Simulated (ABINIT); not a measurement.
# TlBr (Pm-3m): G0W0 with and without spin-orbit coupling

Is the spin-orbit change of the gap of TlBr (Pm-3m) the same in DFT and in GW?

Main program and level: ABINIT 10.8.3; PBE and many-body steps on it, plane waves.

### Step 1. The structure

Symmetry: Pm-3m, No. 221, cubic system. The conventional cell has a = 3.980 Å, b = 3.980 Å, c = 3.980 Å, α = 90.00°, β = 90.00°, γ = 90.00°. Nearest to Tl lie 8 Br at 3.45 Å. Nearest to Br lie 8 Tl at 3.45 Å. Farther neighbours and most contacts between anions are not listed.

The cell and positions come from the Crystallography Open Database and are kept as given unless a step says otherwise. Spin-orbit coupling is left out unless a step names it.

### Step 2. Empty states on the mesh, 4×4×4 mesh, 149 bands

This step: ABINIT 10.8.3; DFT, PBE, plane waves, norm-conserving pseudopotentials.

The sums over transitions need many empty states on a uniform mesh; this step solves for them.

Input file run.abi:

```
acell 3*1.0 Angstrom
rprim 
  3.980000000000 0.000000000000 0.000000000000
  0.000000000000 3.980000000000 0.000000000000
  0.000000000000 0.000000000000 3.980000000000
ntypat 2
znucl 81 35
natom 2
typat 1 2
xred 
  0.000000000000 0.000000000000 0.000000000000
  0.500000000000 0.500000000000 0.500000000000
pp_dirpath "pseudos"
pseudos "Tl.upf, Br.upf"
ecut 34
ngkpt 4 4 4
nshiftk 1
shiftk 0 0 0
kptopt 1
chksymbreak 0
irdden 1
istwfk *1
nband 149
prtvol 0
optdriver 6
gwr_task "HDIAGO"
paral_kgb 0
occopt 1
indata_prefix "in"
outdata_prefix "out"
tmpdata_prefix "tmp"
```

Started as:

```console
$ OMP_NUM_THREADS=1 mpirun -n 8 abinit run.abi > log
```

Numbers of over 12 decimals in the logs are rounded to 6 here.

Log:

```text
.Version 10.8.3 of ABINIT. v10.8.2 released Aug 2026.

 Symmetries : space group Pm -3 m (#221); Bravais cP (primitive cubic)
[... echo of the input left out ...]
== DATASET  1 ==================================================================
-   mpi_nproc: 8, omp_nthreads: 1 (-1 if OMP is not activated)

--- !DatasetInfo
iteration_state: {dtset: 1, }
dimensions: {natom: 2, nkpt: 10, mband: 149, nsppol: 1, nspinor: 1, nspden: 1, mpw: 4068, }
cutoff_energies: {ecut:  34.0, pawecutdg:  -1.0, }
[...]
Direct band gap semiconductor
 Fundamental gap:     1.862 (eV)
   VBM:     3.826 (eV) at k: [ 5.0000E-01,  0.0000E+00,  0.0000E+00]
   CBM:     5.688 (eV) at k: [ 5.0000E-01,  0.0000E+00,  0.0000E+00]
 Direct gap:         1.862 (eV) at k: [ 5.0000E-01,  0.0000E+00,  0.0000E+00]

== END DATASET(S) ==============================================================
================================================================================

 -outvars: echo values of variables after computation  --------
           etotal      0.0000000000E+00
            nband         149
             nkpt          10
          spgroup         221
 [... the other variables as echoed above ...]

 Calculation completed.
```

The job ended after 2.3 min (8 MPI ranks of Arm Neoverse N1, shared host; peak memory 7.4 GiB).

Numbers from this step:

| Quantity | Value |
| --- | --- |
| gap | 1.862 eV |
| k of the valence top | 0.5, 0, 0 |
| k of the conduction bottom | 0.5, 0, 0 |
| least direct gap | 1.862 eV |
| k points computed | 10 |
| lowest point of the top converged band, above the valence top | 79.7312 eV |

On this mesh the gap is 1.862 eV.

The density comes from a self-consistent run that is not shown.

### Step 3. Screening, 4×4×4 mesh, 141 bands, screening to 149.7 eV

The RPA dielectric matrix is built and inverted for each q.

This step: RPA screening on PBE, plane waves, norm-conserving pseudopotentials.

run.abi, as its differences from that of step 2:

```diff
@@ -20,10 +20,11 @@
 chksymbreak 0
-irdden 1
 istwfk *1
-nband 149
-prtvol 0
-optdriver 6
-gwr_task "HDIAGO"
-paral_kgb 0
 occopt 1
+irdwfk 1
+optdriver 3
+nband 141
+ecuteps 5.5
+inclvkb 0
+awtr 1
+symchi 1
 indata_prefix "in"
```

Log:

```text
.Version 10.8.3 of ABINIT. v10.8.2 released Aug 2026.

 Symmetries : space group Pm -3 m (#221); Bravais cP (primitive cubic)
[... echo of the input left out ...]
== DATASET  1 ==================================================================
-   mpi_nproc: 8, omp_nthreads: 1 (-1 if OMP is not activated)

--- !DatasetInfo
iteration_state: {dtset: 1, }
dimensions: {natom: 2, nkpt: 10, mband: 141, nsppol: 1, nspinor: 1, nspden: 1, mpw: 4068, }
cutoff_energies: {ecut:  34.0, pawecutdg:  -1.0, }
electrons: {nelect:   3.80000000E+01, charge:   0.00000000E+00, occopt:   1.00000000E+00, tsmear:   1.00000000E-02, }

 SCREENING: Calculation of the susceptibility and dielectric matrices

 Based on a program developped by R.W. Godby, V. Olevano, G. Onida, and L. Reining.
 Incorporated in ABINIT by V. Olevano, G.-M. Rignanese, and M. Torrent.
.Using double precision arithmetic ; gwpc =  8

[... cell and pseudopotentials left out ...]
--------------------------------------------------------------------------------

 ==== K-mesh for the wavefunctions ====
 Number of points in the irreducible wedge :    10
[... list of points left out ...]
 Together with 48 symmetry operations and time-reversal symmetry
 yields    64 points in the full Brillouin Zone.

 ==== Q-mesh for the screening function ====
 Number of points in the irreducible wedge :    10
[... list of points left out ...]
 Together with 48 symmetry operations and time-reversal symmetry
 yields    64 points in the full Brillouin Zone.

 setmesh: FFT mesh size selected  =    27x   27x   27
          total number of points  =        19683

 vcoul_init : cutoff-mode = AUXILIARY_FUNCTION
 q-points for optical limit:   1
     1)      0.000010    0.000020    0.000030

- screening: taking advantage of time-reversal symmetry
- Maximum band index for partially occupied states nbvw = 19
- Remaining bands to be divided among processors   nbcw = 122
- Number of bands treated by each node ~15

 Number of electrons calculated from density =   38.0000; Expected =   38.0000
 average of density, n =  0.089318
 r_s =    1.3878
 omega_plasma =   28.8287 [eV]

 calculating chi0 at frequencies [eV] :
  1    0.000000E+00    0.000000E+00
  2    0.000000E+00    2.882866E+01

--------------------------------------------------------------------------------
  q-point number  1        q = ( 0.000000, 0.000000, 0.000000) [r.l.u.]
--------------------------------------------------------------------------------
[... chi0 elements left out ...]
 For q-point:  0.000010 0.000020 0.000030
  dielectric constant =   6.2293
  dielectric constant without local fields =   7.1905

  Average fulfillment of the sum rule on Im[epsilon] for q-point    1 :     69.15  [%]
[... wings left out ...]
  q-point number  2        q = ( 0.250000, 0.000000, 0.000000) [r.l.u.]
--------------------------------------------------------------------------------
[... chi0 elements left out ...]
  Average fulfillment of the sum rule on Im[epsilon] for q-point    2 :     81.54  [%]

 [... 8 further q-points ...]
```

It took 78 s on 8 MPI ranks; peak memory 1.6 GiB; 10 min of CPU time.

This step gave:

* ε∞ with local fields, on this mesh, along the program's q direction: 6.229
* the same without local fields: 7.191
* plasma frequency: 28.83 eV
* plane waves in the screening matrix: 251

Local fields lower ε∞ by 13 %. On a Γ-centred mesh this coarse the value itself is usually too large, while a short band sum pulls it down.

### Step 4. Scalar-relativistic

The self-energy is evaluated for the states that the input lists, and the levels follow from it, in one-shot runs by the linearised quasiparticle equation.

This step: G0W0 on PBE, plane waves, norm-conserving pseudopotentials.

run.abi, as its differences from that of step 3:

```diff
@@ -23,8 +23,17 @@
 irdwfk 1
-optdriver 3
+optdriver 4
 nband 141
+gwcalctyp 0
+ecutsigx 34
+symsigma 1
+nkptgw 2
+kptgw 
+  0.5000000000 0.0000000000 0.0000000000
+  0.0000000000 0.0000000000 0.0000000000
+bdgw 
+  17 22
+  17 21
 ecuteps 5.5
-inclvkb 0
-awtr 1
-symchi 1
+irdscr 1
+ppmodel 1
 indata_prefix "in"
```

Log:

```text
.Version 10.8.3 of ABINIT. v10.8.2 released Aug 2026.

 Symmetries : space group Pm -3 m (#221); Bravais cP (primitive cubic)
[... echo of the input left out ...]
== DATASET  1 ==================================================================
-   mpi_nproc: 8, omp_nthreads: 1 (-1 if OMP is not activated)

--- !DatasetInfo
iteration_state: {dtset: 1, }
dimensions: {natom: 2, nkpt: 10, mband: 141, nsppol: 1, nspinor: 1, nspden: 1, mpw: 4068, }
cutoff_energies: {ecut:  34.0, pawecutdg:  -1.0, }
electrons: {nelect:   3.80000000E+01, charge:   0.00000000E+00, occopt:   1.00000000E+00, tsmear:   1.00000000E-02, }

 SIGMA: Calculation of the GW corrections

 Based on a program developped by R.W. Godby, V. Olevano, G. Onida, and L. Reining.
 Incorporated in ABINIT by V. Olevano, G.-M. Rignanese, and M. Torrent.
.Using double precision arithmetic ; gwpc =  8

[... cell and pseudopotentials left out ...]
--------------------------------------------------------------------------------

 ==== K-mesh for the wavefunctions ====
 Number of points in the irreducible wedge :    10
[... list of points left out ...]
 Together with 48 symmetry operations and time-reversal symmetry
 yields    64 points in the full Brillouin Zone.

 ==== Q-mesh for screening function ====
 Number of points in the irreducible wedge :    10
[... list of points left out ...]
 Together with 48 symmetry operations and time-reversal symmetry
 yields    64 points in the full Brillouin Zone.

 vcoul_init : cutoff-mode = AUXILIARY_FUNCTION
 q-points for optical limit:   1
     1)      0.000010    0.000020    0.000030
 setmesh: FFT mesh size selected  =    40x   40x   40
          total number of points  =        64000

 Number of electrons calculated from density =   38.0000; Expected =   38.0000
 average of density, n =  0.089318
 r_s =    1.3878
 omega_plasma =   28.8287 [eV]

 === KS Band Gaps ===
  >>>> For spin  1
   Minimum direct gap =   1.8625 [eV], located at k-point      :   0.5000  0.0000  0.0000
   Fundamental gap    =   1.8625 [eV], Top of valence bands at :   0.5000  0.0000  0.0000
                                       Bottom of conduction at :   0.5000  0.0000  0.0000
 SIGMA fundamental parameters:
 PLASMON POLE MODEL  1
 number of plane-waves for SigmaX                 3959
 number of plane-waves for SigmaC and W            251
 number of plane-waves for wavefunctions          3959
 number of bands                                   141
 number of independent spin polarizations            1
 number of spinorial components                      1
 number of k-points in IBZ                          10
 number of q-points in IBZ                          10
 number of symmetry operations                      48
 number of k-points in BZ                           64
 number of q-points in BZ                           64
 number of frequencies for dSigma/dE                 9
 frequency step for dSigma/dE [eV]                0.25
 number of omega for Sigma on real axis              0
 max omega for Sigma on real axis  [eV]           0.00
 zcut for avoiding poles [eV]                     0.10

 EPSILON^-1 parameters (SCR file):
 dimension of the eps^-1 matrix on file            251
 dimension of the eps^-1 matrix used               251
 number of plane-waves for wavefunctions          3959
 number of bands                                   141
 number of q-points in IBZ                          10
 number of frequencies                               2
 number of real frequencies                          1
 number of imag frequencies                          1

 matrix elements of self-energy operator (all in [eV])

 Perturbative Calculation

--- !SelfEnergy_ee
iteration_state: {dtset: 1, }
kpoint     : [   0.500,    0.000,    0.000, ]
spin       : 1
KS_gap     :    1.862
QP_gap     :    3.439
Delta_QP_KS:    1.577
data: !SigmaeeData |
     Band     E0 <VxcDFT>   SigX SigC(E0)      Z dSigC/dE  Sig(E)    E-E0       E
       17   3.024 -14.779 -19.802   2.773   0.794  -0.259 -16.566  -1.787   1.237
       18   3.024 -14.779 -19.802   2.773   0.794  -0.259 -16.566  -1.787   1.237
       19   3.826 -14.940 -18.381   1.640   0.807  -0.240 -16.393  -1.453   2.373
       20   5.688  -9.447  -6.169  -3.130   0.832  -0.203  -9.324   0.123   5.812
       21   9.598 -10.016  -5.523  -3.825   0.824  -0.214  -9.465   0.551  10.148
       22   9.598 -10.016  -5.523  -3.825   0.824  -0.214  -9.465   0.551  10.148

--- !SelfEnergy_ee
iteration_state: {dtset: 1, }
kpoint     : [   0.000,    0.000,    0.000, ]
spin       : 1
KS_gap     :    8.321
QP_gap     :   10.328
Delta_QP_KS:    2.007
data: !SigmaeeData |
     Band     E0 <VxcDFT>   SigX SigC(E0)      Z dSigC/dE  Sig(E)    E-E0       E
       17   2.525 -13.885 -18.874   2.783   0.792  -0.262 -15.633  -1.747   0.778
       18   2.525 -13.885 -18.874   2.783   0.792  -0.262 -15.633  -1.747   0.778
       19   2.525 -13.885 -18.874   2.783   0.792  -0.262 -15.633  -1.747   0.778
       20  10.846  -8.544  -4.214  -4.016   0.828  -0.208  -8.284   0.260  11.106
       21  10.846  -8.544  -4.214  -4.016   0.828  -0.208  -8.284   0.260  11.106

== END DATASET(S) ==============================================================
================================================================================

 -outvars: echo values of variables after computation  --------
           etotal      0.0000000000E+00
            nband         141
             nkpt          10
          spgroup         221
 [... the other variables as echoed above ...]

 Calculation completed.
```

Wall time 20 s (8 MPI ranks); peak memory 1.6 GiB.

This step gave:

```yaml
g0w0_gap_on_the_points_computed: 3.439 eV
starting_gap_on_the_mesh: 1.862 eV
k_of_the_valence_top: 0.5, 0, 0
k_of_the_conduction_bottom: 0.5, 0, 0
z_at_the_valence_top: 0.807
z_at_the_conduction_bottom: 0.832
least_direct_g0w0_gap_on_the_computed_points: 3.439 eV
```

The gap on the mesh goes from 1.86 eV to 3.44 eV, a correction of +1.58 eV.

### Step 5. Empty states on the mesh, 4×4×4 mesh, 310 bands

This step: DFT, PBE with spin-orbit coupling, plane waves, norm-conserving pseudopotentials.

run.abi, as its differences from that of step 4:

```diff
@@ -15,2 +15,3 @@
 ecut 34
+nspinor 2
 ngkpt 4 4 4
@@ -20,20 +21,10 @@
 chksymbreak 0
+iscf -2
+irdden 1
 istwfk *1
-occopt 1
-irdwfk 1
-optdriver 4
-nband 141
-gwcalctyp 0
-ecutsigx 34
-symsigma 1
-nkptgw 2
-kptgw 
-  0.5000000000 0.0000000000 0.0000000000
-  0.0000000000 0.0000000000 0.0000000000
-bdgw 
-  17 22
-  17 21
-ecuteps 5.5
-irdscr 1
-ppmodel 1
+nband 310
+nbdbuf 28
+tolwfr 1e-09
+nstep 60
+prtvol 0
 indata_prefix "in"
```

Log:

```text
.Version 10.8.3 of ABINIT. v10.8.2 released Aug 2026.

 Symmetries : space group Pm -3 m (#221); Bravais cP (primitive cubic)
[... echo of the input left out ...]
== DATASET  1 ==================================================================
-   mpi_nproc: 8, omp_nthreads: 1 (-1 if OMP is not activated)
-    --> not optimal distribution: autoparal keyword recommended in input file <--

--- !DatasetInfo
iteration_state: {dtset: 1, }
dimensions: {natom: 2, nkpt: 10, mband: 310, nsppol: 1, nspinor: 2, nspden: 1, mpw: 4068, }
cutoff_energies: {ecut:  34.0, pawecutdg:  -1.0, }
[...]
3.25176    3.25176    3.26503    3.26503    3.31400    3.31400    3.43474    3.43493
   3.43518    3.43563    3.43867    3.43944    3.46301    3.46364    3.46435    3.46635
   3.46744    3.46904    3.47092    3.47155    3.47421    3.47605
 prteigrs : prtvol=0 or 1, do not print more k-points.

== END DATASET(S) ==============================================================
================================================================================

 -outvars: echo values of variables after computation  --------
            nband         310
             nkpt          10
          spgroup         221
 [... the other variables as echoed above ...]

 Calculation completed.
```

Wall time 8.2 min (8 MPI ranks); peak memory 0.98 GiB.

This step gave:

```
gap                                                           : 1.240 eV
k of the valence top                                          : 0.5, 0, 0
k of the conduction bottom                                    : 0.5, 0.5, 0.5
least direct gap                                              : 1.642 eV
k points computed                                             : 10
lowest point of the top converged band, above the valence top : 79.6918 eV
```

On this mesh the gap is 1.240 eV.

The density comes from a self-consistent run that is not shown, made with spin-orbit coupling and fully relativistic files.

### Step 6. Screening, 4×4×4 mesh, 282 bands, screening to 149.7 eV

This step: RPA screening on PBE with spin-orbit coupling, plane waves, norm-conserving pseudopotentials.

run.abi, as its differences from that of step 5:

```diff
@@ -21,10 +21,11 @@
 chksymbreak 0
-iscf -2
-irdden 1
 istwfk *1
-nband 310
-nbdbuf 28
-tolwfr 1e-09
-nstep 60
-prtvol 0
+occopt 1
+irdwfk 1
+optdriver 3
+nband 282
+ecuteps 5.5
+inclvkb 0
+awtr 1
+symchi 1
 indata_prefix "in"
```

Log:

```text
.Version 10.8.3 of ABINIT. v10.8.2 released Aug 2026.

 Symmetries : space group Pm -3 m (#221); Bravais cP (primitive cubic)
[... echo of the input left out ...]
== DATASET  1 ==================================================================
-   mpi_nproc: 8, omp_nthreads: 1 (-1 if OMP is not activated)

--- !DatasetInfo
iteration_state: {dtset: 1, }
dimensions: {natom: 2, nkpt: 10, mband: 282, nsppol: 1, nspinor: 2, nspden: 1, mpw: 4068, }
cutoff_energies: {ecut:  34.0, pawecutdg:  -1.0, }
electrons: {nelect:   3.80000000E+01, charge:   0.00000000E+00, occopt:   1.00000000E+00, tsmear:   1.00000000E-02, }

 SCREENING: Calculation of the susceptibility and dielectric matrices

 Based on a program developped by R.W. Godby, V. Olevano, G. Onida, and L. Reining.
 Incorporated in ABINIT by V. Olevano, G.-M. Rignanese, and M. Torrent.
.Using double precision arithmetic ; gwpc =  8

[... cell and pseudopotentials left out ...]
--------------------------------------------------------------------------------

 ==== K-mesh for the wavefunctions ====
 Number of points in the irreducible wedge :    10
[... list of points left out ...]
 Together with 48 symmetry operations and time-reversal symmetry
 yields    64 points in the full Brillouin Zone.

 ==== Q-mesh for the screening function ====
 Number of points in the irreducible wedge :    10
[... list of points left out ...]
 Together with 48 symmetry operations and time-reversal symmetry
 yields    64 points in the full Brillouin Zone.

 setmesh: FFT mesh size selected  =    27x   27x   27
          total number of points  =        19683

 vcoul_init : cutoff-mode = AUXILIARY_FUNCTION
 q-points for optical limit:   1
     1)      0.000010    0.000020    0.000030

- screening: taking advantage of time-reversal symmetry
- Maximum band index for partially occupied states nbvw = 38
- Remaining bands to be divided among processors   nbcw = 244
- Number of bands treated by each node ~30

 Number of electrons calculated from density =   38.0000; Expected =   38.0000
 average of density, n =  0.089318
 r_s =    1.3878
 omega_plasma =   28.8287 [eV]

 calculating chi0 at frequencies [eV] :
  1    0.000000E+00    0.000000E+00
  2    0.000000E+00    2.882866E+01

--------------------------------------------------------------------------------
  q-point number  1        q = ( 0.000000, 0.000000, 0.000000) [r.l.u.]
--------------------------------------------------------------------------------
[... chi0 elements left out ...]
 For q-point:  0.000010 0.000020 0.000030
  dielectric constant =   6.9850
  dielectric constant without local fields =   8.0424

  Average fulfillment of the sum rule on Im[epsilon] for q-point    1 :     68.60  [%]
[... wings left out ...]
  q-point number  2        q = ( 0.250000, 0.000000, 0.000000) [r.l.u.]
--------------------------------------------------------------------------------
[... chi0 elements left out ...]
  Average fulfillment of the sum rule on Im[epsilon] for q-point    2 :     84.04  [%]

 [... 8 further q-points ...]
```

Wall time 11 min (8 MPI ranks); peak memory 4.7 GiB.

This step gave:

| Item | Value |
| --- | --- |
| ε∞ with local fields, on this mesh, along the program's q direction | 6.985 |
| the same without local fields | 8.042 |
| plasma frequency | 28.83 eV |
| plane waves in the screening matrix | 251 |

(Continued in part 2 of 2.)

[Paths, hosts, dates, memory and timing lines, banners, echoed tables and standing remarks are left out of the program output.]

[Logs are printed without paths, hosts, clocks, repeated set-up lines and the standing remarks that a program may print on its own settings, such as how far it seeks lower states.]

[Runs of the session that timed out or met a known fault of the program may be left out.]

[Hosts, paths, dates, database ids (printed as entryN), source tags and the programs' standing remarks are cut or masked in the printed files.]

[G0W0 gaps are taken among the corrected bands and points alone; a level outside them can change the order at an edge.]

[Where the unnamed code stands beside ABINIT at settings called matched, ABINIT's density can come from a denser mesh and the files from another edition; pairs whose starting gaps differed by over 0.03 eV were left out, so agreement reads better than it is.]
